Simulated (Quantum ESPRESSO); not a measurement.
# BaCoS2: where do free moments turn?

Aim: see whether a non-collinear arrangement of the moments of BaCoS2 lies under the collinear ones.

Calculated with Quantum ESPRESSO 7.5; LDA; plane waves with GBRV 1.5 LDA potentials, no spin-orbit coupling.

Report form: the programs' logs are mostly left out.

## 1. Starting point

Symmetry: Cmme, No. 67, orthorhombic system. The conventional cell has a = 6.441 Å, b = 6.493 Å, c = 8.941 Å, α = 90.00°, β = 90.00°, γ = 90.00°. Nearest to Ba lie 9 S at 3.12 to 3.54 Å and 1 Co at 3.53 Å. Nearest to Co lie 5 S at 2.29 to 2.43 Å. S has 1 Co at 2.29 Å and 5 Ba at 3.12 to 3.27 Å nearest. S has 4 Co at 2.43 Å and 4 Ba at 3.54 Å nearest. Farther neighbours and most contacts between anions are not listed.

The cell comes from the Crystallography Open Database.

## 2. Start 1: collinear parallel

The input, pw.in:

```
&CONTROL
  calculation = 'scf'
  prefix = 'pwscf'
  outdir = './tmp'
  pseudo_dir = './pseudo'
  disk_io = 'nowf'
/
&SYSTEM
  ibrav = 0
  celldm(1) = 8
  nat = 8
  ntyp = 3
  ecutwfc = 34
  ecutrho = 238
  nbnd = 102
  occupations = 'smearing'
  smearing = 'fd'
  degauss = 0.00734986
  noncolin = .true.
  starting_magnetization(1) = 0
  starting_magnetization(2) = 0.1765
  angle1(2) = 0
  angle2(2) = 0
  starting_magnetization(3) = 0
/
&ELECTRONS
  conv_thr = 1.6d-08
  electron_maxstep = 150
  mixing_beta = 0.3
/
ATOMIC_SPECIES
Ba    137.3270 ba_lda_v1.uspp.F.UPF
Co     58.9332 co_lda_v1.2.uspp.F.UPF
S      32.0600 s_lda_v1.4.uspp.F.UPF
CELL_PARAMETERS alat
   0.7607683054095   -0.7668272397966    0.0000000000000
   0.7607683054095    0.7668272397966    0.0000000000000
   0.0000000000000    0.0000000000000    2.1119106737286
ATOMIC_POSITIONS crystal
Ba      0.7500000000    0.2500000000    0.1981000000
Ba      0.2500000000    0.7500000000    0.8019000000
Co      0.7500000000    0.2500000000    0.5932000000
Co      0.2500000000    0.7500000000    0.4068000000
S       0.7500000000    0.2500000000    0.8496000000
S       0.2500000000    0.7500000000    0.1504000000
S       0.7500000000    0.7500000000    0.5000000000
S       0.2500000000    0.2500000000    0.5000000000
K_POINTS automatic
3 3 2 0 0 0
```

On the command line:

```bash
OMP_NUM_THREADS=1 mpirun -n 4 pw.x -nk 2 -in pw.in > pw.out
```

Wall time 90 s (4 MPI ranks of Intel Xeon Platinum 8223CL at 3.00GHz (Skylake/Cascade Lake), shared host); peak memory 1 GiB; 6 min of CPU time.

Spin moment in the atom's sphere by atom:

| atom | x (μB) | y (μB) | z (μB) | size |
| --- | --- | --- | --- | --- |
| Ba1 | 0.00 | 0.00 | 0.01 | 0.01 |
| Ba2 | 0.00 | 0.00 | 0.01 | 0.01 |
| Co3 | 0.00 | 0.00 | 1.68 | 1.68 |
| Co4 | 0.00 | 0.00 | 1.68 | 1.68 |
| S5 | 0.00 | 0.00 | 0.10 | 0.10 |
| S6 | 0.00 | 0.00 | 0.10 | 0.10 |
| S7 | 0.00 | 0.00 | 0.11 | 0.11 |
| S8 | 0.00 | 0.00 | 0.11 | 0.11 |

This step gave:

| Quantity | Value |
| --- | --- |
| smearing term TS | 0.2237 eV |
| magnetization | 0, 0, 4.225 μB |
| absolute magnetization | 4.244 μB |
| final state | ferromagnetic |

## 3. Start 2: random 1

pw.in: that of step 2 with these lines changed.

```diff
@@ -11,3 +11,3 @@
   nat = 8
-  ntyp = 3
+  ntyp = 4
   ecutwfc = 34
@@ -20,6 +20,10 @@
   starting_magnetization(1) = 0
-  starting_magnetization(2) = 0.1765
-  angle1(2) = 0
-  angle2(2) = 0
-  starting_magnetization(3) = 0
+  starting_magnetization(2) = 0.1764
+  angle1(2) = 68.589
+  angle2(2) = 38.15
+  starting_magnetization(3) = 0.1766
+  angle1(3) = 84.436
+  angle2(3) = 101.998
+  starting_magnetization(4) = 0
+  nosym = .true.
 /
@@ -32,3 +36,4 @@
 Ba    137.3270 ba_lda_v1.uspp.F.UPF
-Co     58.9332 co_lda_v1.2.uspp.F.UPF
+Co1    58.9332 co_lda_v1.2.uspp.F.UPF
+Co2    58.9332 co_lda_v1.2.uspp.F.UPF
 S      32.0600 s_lda_v1.4.uspp.F.UPF
@@ -41,4 +46,4 @@
 Ba      0.2500000000    0.7500000000    0.8019000000
-Co      0.7500000000    0.2500000000    0.5932000000
-Co      0.2500000000    0.7500000000    0.4068000000
+Co1     0.7500000000    0.2500000000    0.5932000000
+Co2     0.2500000000    0.7500000000    0.4068000000
 S       0.7500000000    0.2500000000    0.8496000000
```

The job ended after 7.7 min (4 MPI ranks; peak memory 1.1 GiB).

Spin moment in the atom's sphere by atom:

| atom | x (μB) | y (μB) | z (μB) | size |
| --- | --- | --- | --- | --- |
| Ba1 | 0.01 | 0.00 | 0.00 | 0.01 |
| Ba2 | -0.01 | 0.00 | 0.00 | 0.01 |
| Co3 | 1.26 | -0.52 | 0.36 | 1.42 |
| Co4 | -1.26 | 0.54 | -0.36 | 1.42 |
| S5 | 0.06 | -0.02 | 0.02 | 0.07 |
| S6 | -0.06 | 0.03 | -0.02 | 0.07 |
| S7 | 0.00 | 0.00 | 0.00 | 0.00 |
| S8 | 0.00 | 0.00 | 0.00 | 0.00 |

This step gave:

| Property | Result |
| --- | --- |
| smearing term TS | 0.1877 eV |
| magnetization | 0.005, 0.014, 0.004 μB |
| absolute magnetization | 3.361 μB |
| final state | antiferromagnetic |

Valence density in the ac plane of the conventional cell at fractional y = 0.250, with atoms of Ba and Co and S within 0.2 Å of it. It is the smooth field of the valence electrons, not physical close to the nuclei.

Ten steps, logarithmic in the rise over the least value, from '0' (-1 e/Å³) to '9' (39 e/Å³), each cell a mean:
```
333322233333222333
333332333333323333
333333334443333333
433333343344333343
333333342034333333
333333343344333333
333333334443333333
433322333333323334
863332233333223347
974333223332333359
863333333333333347
433333333333333334
333333335643333333
333333358973333333
332233358973332223
333223335643332333
333323333333323333
443333333333333344
134333333433333343
134333333333333342
443333343333333344
333333333333333333
333223333333322333
333222333333222233
```
Columns run along a (6.4 Å), rows up along c (8.9 Å), edges of the conventional cell, whose origin can differ from the input's. Atoms in or near the plane, at fractional coordinates: Ba at (0.00, 0.20), Ba at (0.50, 0.80), Co at (0.00, 0.59), Co at (0.50, 0.41), S at (0.00, 0.85), S at (0.50, 0.15).

## 4. Start 3: collinear alternating

pw.in: that of step 3 with these lines changed.

```diff
@@ -20,10 +20,9 @@
   starting_magnetization(1) = 0
-  starting_magnetization(2) = 0.1764
-  angle1(2) = 68.589
-  angle2(2) = 38.15
-  starting_magnetization(3) = 0.1766
-  angle1(3) = 84.436
-  angle2(3) = 101.998
+  starting_magnetization(2) = 0.1765
+  angle1(2) = 0
+  angle2(2) = 0
+  starting_magnetization(3) = 0.1765
+  angle1(3) = 180
+  angle2(3) = 0
   starting_magnetization(4) = 0
-  nosym = .true.
 /
```

Elapsed: 1.8 min, on 4 MPI ranks; peak memory 1 GiB; 7.3 min of CPU time.

Spin moment in the atom's sphere by atom:

| atom | x (μB) | y (μB) | z (μB) | size |
| --- | --- | --- | --- | --- |
| Ba1 | 0.00 | 0.00 | 0.01 | 0.01 |
| Ba2 | 0.00 | 0.00 | -0.01 | 0.01 |
| Co3 | 0.00 | 0.00 | 1.42 | 1.42 |
| Co4 | 0.00 | 0.00 | -1.42 | 1.42 |
| S5 | 0.00 | 0.00 | 0.07 | 0.07 |
| S6 | 0.00 | 0.00 | -0.07 | 0.07 |
| S7 | 0.00 | 0.00 | 0.00 | 0.00 |
| S8 | 0.00 | 0.00 | 0.00 | 0.00 |

Read from the output:

| Property | Result |
| --- | --- |
| smearing term TS | 0.1877 eV |
| magnetization | 0, 0, 0 μB |
| absolute magnetization | 3.361 μB |
| final state | antiferromagnetic |

## 5. Start 4: two sublattices 30 degrees apart

pw.in: that of step 4 with these lines changed.

```diff
@@ -21,7 +21,7 @@
   starting_magnetization(2) = 0.1765
-  angle1(2) = 0
+  angle1(2) = 90
   angle2(2) = 0
   starting_magnetization(3) = 0.1765
-  angle1(3) = 180
-  angle2(3) = 0
+  angle1(3) = 90
+  angle2(3) = 30
   starting_magnetization(4) = 0
```

It took 5.5 min on 4 MPI ranks; peak memory 1.1 GiB.

Spin moment in the atom's sphere by atom:

| atom | x (μB) | y (μB) | z (μB) | size |
| --- | --- | --- | --- | --- |
| Ba1 | 0.01 | 0.00 | 0.00 | 0.01 |
| Ba2 | 0.01 | 0.00 | 0.00 | 0.01 |
| Co3 | 1.62 | 0.44 | 0.00 | 1.68 |
| Co4 | 1.62 | 0.43 | 0.00 | 1.68 |
| S5 | 0.10 | 0.03 | 0.00 | 0.10 |
| S6 | 0.10 | 0.03 | 0.00 | 0.10 |
| S7 | 0.10 | 0.03 | 0.00 | 0.11 |
| S8 | 0.10 | 0.03 | 0.00 | 0.11 |

Read from the output:

* smearing term TS: 0.2237 eV
* magnetization: 4.081, 1.094, 0 μB
* absolute magnetization: 4.244 μB
* final state: ferromagnetic

## 6. The textures together

Textures, by row:

| start | final state | energy over the lowest (meV a seeded atom) | smallest moment (μB) | largest moment (μB) | net moment (μB a cell) | angles to the first moment (degrees) |
| --- | --- | --- | --- | --- | --- | --- |
| collinear parallel | ferromagnetic | 19.14 | 1.681 | 1.681 | 4.225 | 0 |
| random 1 | antiferromagnetic | 0.02572 | 1.417 | 1.417 | 0.01557 | 179 |
| collinear alternating | antiferromagnetic | 0 | 1.416 | 1.417 | 0 | 180 |
| two sublattices 30 degrees apart | ferromagnetic | 19.14 | 1.681 | 1.681 | 4.225 | 0 |

## 7. Outcome

| Property | Result |
| --- | --- |
| lowest start | random 1 and collinear alternating |
| its final state | antiferromagnetic |
| its moments | 1.42 μB |
| its net moment | 0 μB a cell |

**Reading.** No finished start ends non-collinear. The mesh is coarse, so differences of some ten meV can be noise where moments are itinerant. Without spin–orbit coupling only the angles between moments matter. The cell holds only so many moments, so longer spirals cannot form in it. Energies are free energies at an electronic temperature of 1160 K, which lowers moments and differences where the moments are itinerant. No Hubbard term acts here. In such compounds local and semilocal functionals without one often delocalise the d electrons, and can shrink or lose moments and miss the size, sign and order of the couplings. The cutoff lies under the 40 Ry that these files are usually run at.

[Logs and program files are shortened in this print: banners, set-up blocks, solver, clock and traceback lines can be left out without a mark of their own.]

[Logs are printed without paths, hosts, clocks, repeated set-up lines and the standing remarks that a program may print on its own settings, such as how far it seeks lower states.]

[Hosts, paths, dates, database ids (printed as entryN), source tags and the programs' standing remarks are cut or masked in the printed files.]

[Where a cell is said to come from a database of computed structures, the database is the Materials Project.]
